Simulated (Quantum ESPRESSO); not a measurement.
# CdS (Greenockite): functionals and potentials for phonons

Wanted: the same phonon run on CdS (Greenockite) at several levels.

Main program and level: Quantum ESPRESSO 7.5; DFT LDA, scalar-relativistic, plane waves, GBRV ultrasoft pseudopotentials.

This is a report of a sequence of runs, with most program output left out.

The database entry behind the starting cell differs from later determinations by our own check (about 0.35 % long), so it need not match the best structure at ambient conditions.

## 1. Set-up

The structure is hexagonal, space group P6_3mc (No. 186). Conventional cell: a = 4.150 Å, b = 4.150 Å, c = 6.737 Å, α = 90.00°, β = 90.00°, γ = 120.00°. Nearest to Cd lie 4 S at 2.53 to 2.54 Å. S has 4 Cd at 2.53 to 2.54 Å nearest. Farther neighbours and most contacts between anions are not listed.

Coordinates:

```
Cd S
1.0
     4.15000    0.00000    0.00000
    -2.07500    3.59401    0.00000
     0.00000    0.00000    6.73700
Cd S
2 2
Direct
  0.33333 0.66667 0.00000
  0.66667 0.33333 0.50000
  0.33333 0.66667 0.37500
  0.66667 0.33333 0.87500
```

## 2. A first look

Before anything dear is run, a loose run with smearing shows whether this is a metal and how far the cell is from rest.

probe.in

```
&control
   calculation = 'scf'
   prefix = 'x'
   outdir = './tmp'
   pseudo_dir = './pseudo'
   tprnfor = .true.
   tstress = .true.
   verbosity = 'high'
/
&system
   ibrav = 4
   celldm(1) = 7.84236342
   celldm(3) = 1.62337349
   nat = 4
   ntyp = 2
   ecutwfc = 40.0
   ecutrho = 240.0
   occupations = 'smearing'
   smearing = 'gaussian'
   degauss = 0.01
/
&electrons
   conv_thr = 1.0d-07
   mixing_beta = 0.7
   electron_maxstep = 100
/
ATOMIC_SPECIES
 Cd    112.4140  Cd.upf
 S      32.0600  S.upf
ATOMIC_POSITIONS crystal
 Cd     0.333333333   0.666666667   0.000000000
 Cd     0.666666667   0.333333333   0.500000000
 S      0.333333333   0.666666667   0.375000000
 S      0.666666667   0.333333333   0.875000000
K_POINTS automatic
 6 6 4 0 0 0
```

Command:

```sh
OMP_NUM_THREADS=1 mpirun -n 4 pw.x -nk 4 -in probe.in > probe.out
```

The job ended after 9.2 s (4 MPI ranks of Arm Neoverse V1, shared host; 36 s of CPU time).

Numbers from this step:

| Property | Result |
| --- | --- |
| volume per atom | 25.12 Å³ |
| pressure | -3.039 GPa |
| gap on the k-mesh | 0.8780 eV |

A gap of 0.88 eV opens on this mesh, so the crystal is taken as an insulator; the start stands at -3.0 GPa.

## 3. Relaxing the cell and atoms

The relaxation runs at a cutoff a fifth above that of the response, since stress converges more slowly with the basis than frequencies do. Forces and stress are brought to rest with tight thresholds.

relax.in

```
&control
   calculation = 'vc-relax'
   prefix = 'x'
   outdir = './tmp'
   pseudo_dir = './pseudo'
   tprnfor = .true.
   tstress = .true.
   forc_conv_thr = 2.0d-05
   etot_conv_thr = 1.0d-07
   nstep = 40
/
&system
   ibrav = 4
   celldm(1) = 7.84236342
   celldm(3) = 1.62337349
   nat = 4
   ntyp = 2
   ecutwfc = 48
   ecutrho = 288.0
   occupations = 'fixed'
   nbnd = 20
/
&electrons
   conv_thr = 1.0d-11
   mixing_beta = 0.7
   electron_maxstep = 100
/
&ions
/
&cell
   press_conv_thr = 0.2
/
ATOMIC_SPECIES
 Cd    112.4140  Cd.upf
 S      32.0600  S.upf
ATOMIC_POSITIONS crystal
 Cd     0.333333333   0.666666667   0.000000000
 Cd     0.666666667   0.333333333   0.500000000
 S      0.333333333   0.666666667   0.375000000
 S      0.666666667   0.333333333   0.875000000
K_POINTS automatic
 6 6 4 0 0 0
```

Command:

```sh
OMP_NUM_THREADS=1 mpirun -n 4 pw.x -nk 4 -in relax.in > relax.out
```

Elapsed: 2.5 min, on 4 MPI ranks.

Relaxation path:

```csv
step,energy less that of the first step (eV),largest force (eV/Å),pressure (GPa),volume (Å³)
1,0.0000,0.0617,-3.00,100.48
2,-0.0251,0.0448,-2.18,98.95
3,-0.0468,0.0144,-0.83,96.70
4,-0.0500,0.0056,0.06,95.36
5,-0.0500,0.0030,0.00,95.45
6,-0.0500,0.0022,0.00,95.45
7,-0.0500,0.0015,0.00,95.45
8,-0.0500,0.0006,0.00,95.45
9,-0.0500,0.0003,0.00,95.45
10,-0.0412,0.0003,0.16,95.45
```

```csv
"conventional cell, symmetrised",before,after,change
a (Å),4.150,4.075,-1.8 %
b (Å),4.150,4.075,-1.8 %
c (Å),6.737,6.638,-1.5 %
volume (Å³/atom),25.12,23.86,-5.0 %
```

The relaxed structure:

```xyz
4
Lattice="4.0748 0.0000 0.0000 -2.0374 3.5289 0.0000 0.0000 0.0000 6.6377" Properties=species:S:1:pos:R:3 pbc="T T T"
Cd    0.0000    2.3526   -0.0037
Cd    2.0374    1.1763    3.3152
S     0.0000    2.3526    2.4928
S     2.0374    1.1763    5.8117
```

The last row of the table of steps is pw.x's closing run on a basis chosen anew for the final cell, so its energy can jump.

This step gave:

| Item | Value |
| --- | --- |
| volume per atom | 23.86 Å³ |
| pressure | 0.1577 GPa |
| gap on the k-mesh | 0.9892 eV |

The volume changes by -5.0 % from the cell with which this run began.

## 4. Relaxation

A variable-cell run keeps the plane waves of its start, so its end shows a stress on a fresh basis; a second run from that cell removes it.

Changes to relax.in since step 3:

```diff
@@ -13,4 +13,4 @@
    ibrav = 4
-   celldm(1) = 7.84236342
-   celldm(3) = 1.62337349
+   celldm(1) = 7.70022026
+   celldm(3) = 1.62898306
    nat = 4
@@ -36,6 +36,6 @@
 ATOMIC_POSITIONS crystal
- Cd     0.333333333   0.666666667   0.000000000
- Cd     0.666666667   0.333333333   0.500000000
- S      0.333333333   0.666666667   0.375000000
- S      0.666666667   0.333333333   0.875000000
+ Cd     0.333333333   0.666666667  -0.000552617
+ Cd     0.666666667   0.333333333   0.499447383
+ S      0.333333333   0.666666667   0.375552617
+ S      0.666666667   0.333333333   0.875552617
 K_POINTS automatic
```

Wall time 85 s (4 MPI ranks).

Little changed from the start: no atom moved by 0.005 Å and no cell edge by 0.1 %.

This step gave:

```yaml
volume_per_atom: 23.92 Å³
pressure: -0.006667 GPa
gap_on_the_k_mesh: 0.9839 eV
```

The volume changes by +0.2 % from the cell with which this run began.

## 5. Ground state

Perturbation theory inherits every error of the wavefunctions, so the threshold is set near the limit of the arithmetic. With a gap, occupations are fixed, which also allows the response to an electric field.

scf.in

```
&control
   calculation = 'scf'
   prefix = 'x'
   outdir = './tmp'
   pseudo_dir = './pseudo'
   tprnfor = .true.
   tstress = .true.
/
&system
   ibrav = 4
   celldm(1) = 7.70625645
   celldm(3) = 1.62905407
   nat = 4
   ntyp = 2
   ecutwfc = 40.0
   ecutrho = 240.0
   occupations = 'fixed'
   nbnd = 20
/
&electrons
   conv_thr = 1.0d-12
   mixing_beta = 0.7
   electron_maxstep = 100
/
ATOMIC_SPECIES
 Cd    112.4140  Cd.upf
 S      32.0600  S.upf
ATOMIC_POSITIONS crystal
 Cd     0.333333333   0.666666667  -0.000554569
 Cd     0.666666667   0.333333333   0.499445431
 S      0.333333333   0.666666667   0.375554569
 S      0.666666667   0.333333333   0.875554569
K_POINTS automatic
 6 6 4 0 0 0
```

Command:

```sh
OMP_NUM_THREADS=1 mpirun -n 4 pw.x -nk 4 -in scf.in > scf.out
```

Wall time 12 s (4 MPI ranks); 50 s of CPU time.

This step gave:

```
pressure          : -0.02167 GPa
gap on the k-mesh : 0.9838 eV
```

The cell stands at -0.022 GPa, close enough for phonons.

## 6. Linear response at Γ

At q = 0 one unit cell holds all displacements; symmetry groups them into irreducible representations that are solved one by one. The response to a field gives ε∞ and the Born charges, which polar modes need.

ph.in

```
phonons
&inputph
   prefix = 'x'
   outdir = './tmp'
   fildyn = 'g.dyn'
   tr2_ph = 1.0d-18
   epsil = .true.
/
0.000000000000 0.000000000000 0.000000000000
```

Command:

```sh
OMP_NUM_THREADS=1 mpirun -n 4 ph.x -nk 4 -in ph.in > ph.out
```

Run time: 6.6 min. Hardware: 4 MPI ranks; 26 min of CPU time.

Read from the output:

- miss of the charge sum rule: 0.1309 e
- largest acoustic frequency at the zone centre before the sum rule: -7.7 cm⁻¹
- highest optical zone-centre mode (no LO-TO term): 308.3 cm⁻¹
- lowest optical zone-centre mode: 40.42 cm⁻¹
- mean high-frequency dielectric constant: 7.905
- largest Born charge in size (third of the trace): 2.208 e

Born charge (rows field, columns displacement), before the sum rule (e), principal values of the symmetric part by kind of site:

```csv
atom,atoms with these values,low,middle,high,mean
Cd1,2,2.13,2.13,2.21,2.16
S3,2,-2.23,-2.19,-2.19,-2.21
```

In full for S3:

```
-2.19  0.00  0.00
 0.00 -2.19  0.00
 0.00  0.00 -2.23
```

High-frequency dielectric tensor:

```
8.00 0.00 0.00
0.00 8.00 0.00
0.00 0.00 7.71
```

The acoustic modes at Γ come out as far as 7.7 cm⁻¹ from zero, where they should vanish, a small numerical error; the Born charges miss their sum rule by 0.13 e, too much: mesh or cutoff is short for the field response.

## 7. Zone-centre analysis

A rigid shift of the crystal must cost nothing, but grids and finite bases break this; the acoustic sum rule is imposed before the matrix is diagonalised again. With Born charges the intensities follow, and the static dielectric tensor.

dynmat.in

```
&input
   fildyn = 'g.dyn'
   asr = 'crystal'
   fileig = 'dynmat.eig'
   lperm = .true.
/
```

Command:

```sh
dynmat.x -in dynmat.in > dynmat.out
```

Wall time 0.47 s (1 thread).

Numbers from this step:

| Quantity | Value |
| --- | --- |
| mean static dielectric constant | 11.14 |

Unit eigenvectors of the mass-weighted matrix after the sum rule; no LO-TO term. Modes at Γ, with each element's share of the kinetic energy:

```csv
mode,frequency (cm⁻¹),symmetry,Cd %,S %
1,0.0,acoustic,78,22
2,0.0,acoustic,78,22
3,0.0,acoustic,78,22
4,40.4,E2,83,17
5,40.4,E2,83,17
6,136.9,B1,97,3
7,241.9,A1,22,78
8,248.8,E1,22,78
9,248.8,E1,22,78
10,262.2,E2,17,83
11,262.2,E2,17,83
12,308.3,B1,3,97
```

Displacements in mode 5 (40.4 cm⁻¹), the largest set to 1:
```
Cd1  1.00  0.90  0.00
Cd2 -1.00 -0.90  0.00
S3  -0.86 -0.77  0.00
S4   0.86  0.77  0.00
```

Displacements in mode 12 (308.3 cm⁻¹), the largest set to 1:
```
Cd1  0.00  0.00 -0.10
Cd2  0.00  0.00  0.10
S3   0.00  0.00  1.00
S4   0.00  0.00 -1.00
```

Degenerate modes summed, no LO-TO term. Infrared lines, with heights relative to the strongest:

```csv
position (cm⁻¹),lines merged,label,"IR intensity, relative"
40,2,E2,0.0
137,1,B1,0.0
242,1,A1,53
249,2,E1,100
262,2,E2,0.0
308,1,B1,0.0
```

Static dielectric tensor (ions relaxed, fixed cell):

```
11.11  0.00  0.00
 0.00 11.11  0.00
 0.00  0.00 11.20
```

The rule moves no optical mode by more than 0.1 cm⁻¹.

## 8. Modes along a direction of q (1 0 0)

A longitudinal polar mode sets up a macroscopic field that stiffens it; the term hangs on the direction from which q goes to zero.

dynmat.in

```
&input
   fildyn = 'g.dyn'
   asr = 'crystal'
   fileig = 'dynmat.eig'
   q(1) = 1.0
   q(2) = 0.0
   q(3) = 0.0
/
```

Command:

```sh
dynmat.x -in dynmat.in > dynmat.out
```

Run time: 0.47 s. Hardware: 1 thread.

Read from the output:

```
highest mode moved by the LO-TO term : 293.2 cm⁻¹
```

Zone-centre frequencies as printed; negative means imaginary. Modes:

```csv
mode,frequency (cm⁻¹)
1,0
2,0
3,0
4,40.42
5,40.42
6,136.9
7,241.9
8,248.8
9,262.2
10,262.2
11,293.2
12,308.3
```

The field moves one mode, from 249 to 293 cm⁻¹; the others stay.

## 9. Modes along a direction of q (0 0 1)

dynmat.in

```
&input
   fildyn = 'g.dyn'
   asr = 'crystal'
   fileig = 'dynmat.eig'
   q(1) = 0.0
   q(2) = 0.0
   q(3) = 1.0
/
```

Command:

```sh
dynmat.x -in dynmat.in > dynmat.out
```

Elapsed: 0.47 s, on 1 thread.

Read from the output:

| Property | Result |
| --- | --- |
| highest mode moved by the LO-TO term | 291.5 cm⁻¹ |

Zone-centre frequencies as printed; negative means imaginary. Modes:

```csv
mode,frequency (cm⁻¹)
1,0
2,0
3,0
4,40.42
5,40.42
6,136.9
7,248.8
8,248.8
9,262.2
10,262.2
11,291.5
12,308.3
```

The field moves one mode, from 242 to 292 cm⁻¹; the others stay.

## 10. Modes along a direction of q (1 1 1)

dynmat.in

```
&input
   fildyn = 'g.dyn'
   asr = 'crystal'
   fileig = 'dynmat.eig'
   q(1) = 1.0
   q(2) = 1.0
   q(3) = 1.0
/
```

Command:

```sh
dynmat.x -in dynmat.in > dynmat.out
```

Run time: 0.47 s. Hardware: 1 thread.

This step gave:

```
highest mode moved by the LO-TO term : 292.7 cm⁻¹
```

Zone-centre frequencies as printed; negative means imaginary. Modes:

```csv
mode,frequency (cm⁻¹)
1,0
2,0
3,0
4,40.42
5,40.42
6,136.9
7,244.1
8,248.8
9,262.2
10,262.2
11,292.7
12,308.3
```

The field moves 2 modes; the highest of them now lies at 293 cm⁻¹, where the highest that moved away lay at 249.

## 11. Relaxing the cell and atoms, PBE, GBRV ultrasoft

The potential files change with the level, under the same file names as before.

This step: DFT PBE, scalar-relativistic, plane waves, GBRV ultrasoft pseudopotentials (Quantum ESPRESSO 7.5).

Changes to relax.in since step 4:

```diff
@@ -13,4 +13,4 @@
    ibrav = 4
-   celldm(1) = 7.70022026
-   celldm(3) = 1.62898306
+   celldm(1) = 7.70625645
+   celldm(3) = 1.62905407
    nat = 4
@@ -36,6 +36,6 @@
 ATOMIC_POSITIONS crystal
- Cd     0.333333333   0.666666667  -0.000552617
- Cd     0.666666667   0.333333333   0.499447383
- S      0.333333333   0.666666667   0.375552617
- S      0.666666667   0.333333333   0.875552617
+ Cd     0.333333333   0.666666667  -0.000554569
+ Cd     0.666666667   0.333333333   0.499445431
+ S      0.333333333   0.666666667   0.375554569
+ S      0.666666667   0.333333333   0.875554569
 K_POINTS automatic
```

Command:

```sh
OMP_NUM_THREADS=1 mpirun -n 4 pw.x -nk 4 -in relax.in > relax.out
```

Run time: 2.8 min. Hardware: 4 MPI ranks.

The steps of the relaxation:

```csv
step,energy less that of the first step (eV),largest force (eV/Å),pressure (GPa),volume (Å³)
1,0.0000,0.0014,5.64,95.68
2,-0.0797,0.0018,3.60,98.45
3,-0.1301,0.0039,1.63,101.57
4,-0.1450,0.0046,0.14,104.31
5,-0.1451,0.0041,0.01,104.59
6,-0.1451,0.0036,0.00,104.60
7,-0.1451,0.0027,-0.01,104.62
8,-0.1451,0.0013,-0.01,104.62
9,-0.1451,0.0001,-0.01,104.62
10,-0.1451,0.0013,-0.01,104.61
11,-0.1451,0.0012,0.00,104.61
12,-0.1451,0.0006,0.00,104.60
13,-0.1451,0.0005,0.00,104.60
14,-0.1520,0.0002,-0.17,104.60
```

```csv
"conventional cell, symmetrised",before,after,change
a (Å),4.078,4.203,+3.1 %
b (Å),4.078,4.203,+3.1 %
c (Å),6.643,6.838,+2.9 %
volume (Å³/atom),23.92,26.15,+9.3 %
```

Final coordinates:

```
CELL_PARAMETERS angstrom
4.20290 0.00000 0.00000
-2.10145 3.63981 0.00000
0.00000 0.00000 6.83760
ATOMIC_POSITIONS crystal
Cd 0.33333 0.66667 0.99919
Cd 0.66667 0.33333 0.49919
S 0.33333 0.66667 0.37581
S 0.66667 0.33333 0.87581
```

Read from the output:

* volume per atom: 26.15 Å³
* pressure: -0.1747 GPa
* gap on the k-mesh: 1.073 eV

The volume changes by +9.3 % from the cell with which this run began.

## 12. Relaxation, PBE, GBRV ultrasoft

Changes to relax.in since step 11:

```diff
@@ -13,4 +13,4 @@
    ibrav = 4
-   celldm(1) = 7.70625645
-   celldm(3) = 1.62905407
+   celldm(1) = 7.94232248
+   celldm(3) = 1.62687725
    nat = 4
@@ -36,6 +36,6 @@
 ATOMIC_POSITIONS crystal
- Cd     0.333333333   0.666666667  -0.000554569
- Cd     0.666666667   0.333333333   0.499445431
- S      0.333333333   0.666666667   0.375554569
- S      0.666666667   0.333333333   0.875554569
+ Cd     0.333333333   0.666666667  -0.000809940
+ Cd     0.666666667   0.333333333   0.499190060
+ S      0.333333333   0.666666667   0.375809940
+ S      0.666666667   0.333333333   0.875809940
 K_POINTS automatic
```

Elapsed: 83 s, on 4 MPI ranks; 5.5 min of CPU time.

Step by step:

```csv
step,energy less that of the first step (eV),largest force (eV/Å),pressure (GPa),volume (Å³)
1,0.0000,0.0002,-0.17,104.60
2,-0.0001,0.0002,-0.13,104.51
3,-0.0002,0.0002,-0.06,104.37
4,-0.0002,0.0001,0.00,104.24
5,-0.0002,0.0001,0.00,104.24
6,0.0003,0.0001,0.01,104.24
```

```csv
"conventional cell, symmetrised",before,after,change
a (Å),4.203,4.198,-0.1 %
b (Å),4.203,4.198,-0.1 %
c (Å),6.838,6.830,-0.1 %
volume (Å³/atom),26.15,26.06,-0.3 %
```

The relaxed structure:

```
CELL_PARAMETERS angstrom
4.19812 0.00000 0.00000
-2.09906 3.63568 0.00000
0.00000 0.00000 6.82972
ATOMIC_POSITIONS crystal
Cd 0.33333 0.66667 0.99919
Cd 0.66667 0.33333 0.49919
S 0.33333 0.66667 0.37581
S 0.66667 0.33333 0.87581
```

Numbers from this step:

| Property | Result |
| --- | --- |
| volume per atom | 26.06 Å³ |
| pressure | 0.01 GPa |
| gap on the k-mesh | 1.081 eV |

The volume changes by -0.3 % from the cell with which this run began.

## 13. Ground state, PBE, GBRV ultrasoft

scf.in

```
&control
   calculation = 'scf'
   prefix = 'x'
   outdir = './tmp'
   pseudo_dir = './pseudo'
   tprnfor = .true.
   tstress = .true.
/
&system
   ibrav = 4
   celldm(1) = 7.93330331
   celldm(3) = 1.62685052
   nat = 4
   ntyp = 2
   ecutwfc = 40.0
   ecutrho = 240.0
   occupations = 'fixed'
   nbnd = 20
/
&electrons
   conv_thr = 1.0d-12
   mixing_beta = 0.7
   electron_maxstep = 100
/
ATOMIC_SPECIES
 Cd    112.4140  Cd.upf
 S      32.0600  S.upf
ATOMIC_POSITIONS crystal
 Cd     0.333333333   0.666666667  -0.000805746
 Cd     0.666666667   0.333333333   0.499194254
 S      0.333333333   0.666666667   0.375805746
 S      0.666666667   0.333333333   0.875805746
K_POINTS automatic
 6 6 4 0 0 0
```

Command:

```sh
OMP_NUM_THREADS=1 mpirun -n 4 pw.x -nk 4 -in scf.in > scf.out
```

Run time: 13 s. Hardware: 4 MPI ranks; 52 s of CPU time.

Read from the output:

```
pressure : 0.03233 GPa
```

## 14. Linear response at Γ, PBE, GBRV ultrasoft

It starts from a fresh copy of the ground state of step 13.

ph.in is that of step 6.

Command:

```sh
OMP_NUM_THREADS=1 mpirun -n 4 ph.x -nk 4 -in ph.in > ph.out
```

Run time: 7.1 min. Hardware: 4 MPI ranks; 28 min of CPU time.

Read from the output:

```yaml
miss_of_the_charge_sum_rule: 0.08930 e
largest_acoustic_frequency_at_the_zone_centre_before_the_sum_rule: 11.71 cm⁻¹
highest_optical_zone_centre_mode_no_lo_to_term: 283.4 cm⁻¹
lowest_optical_zone_centre_mode: 42.65 cm⁻¹
mean_high_frequency_dielectric_constant: 7.041
largest_born_charge_in_size_third_of_the_trace: 2.284 e
```

[end of part 1 of 2]

[Host names and launcher messages were left out of these logs when they were recorded.]

[Logs are printed without paths, hosts, clocks, repeated set-up lines and the standing remarks that a program may print on its own settings, such as how far it seeks lower states.]

[Hosts, paths, dates, database ids (printed as entryN), source tags and the programs' standing remarks are cut or masked in the printed files.]
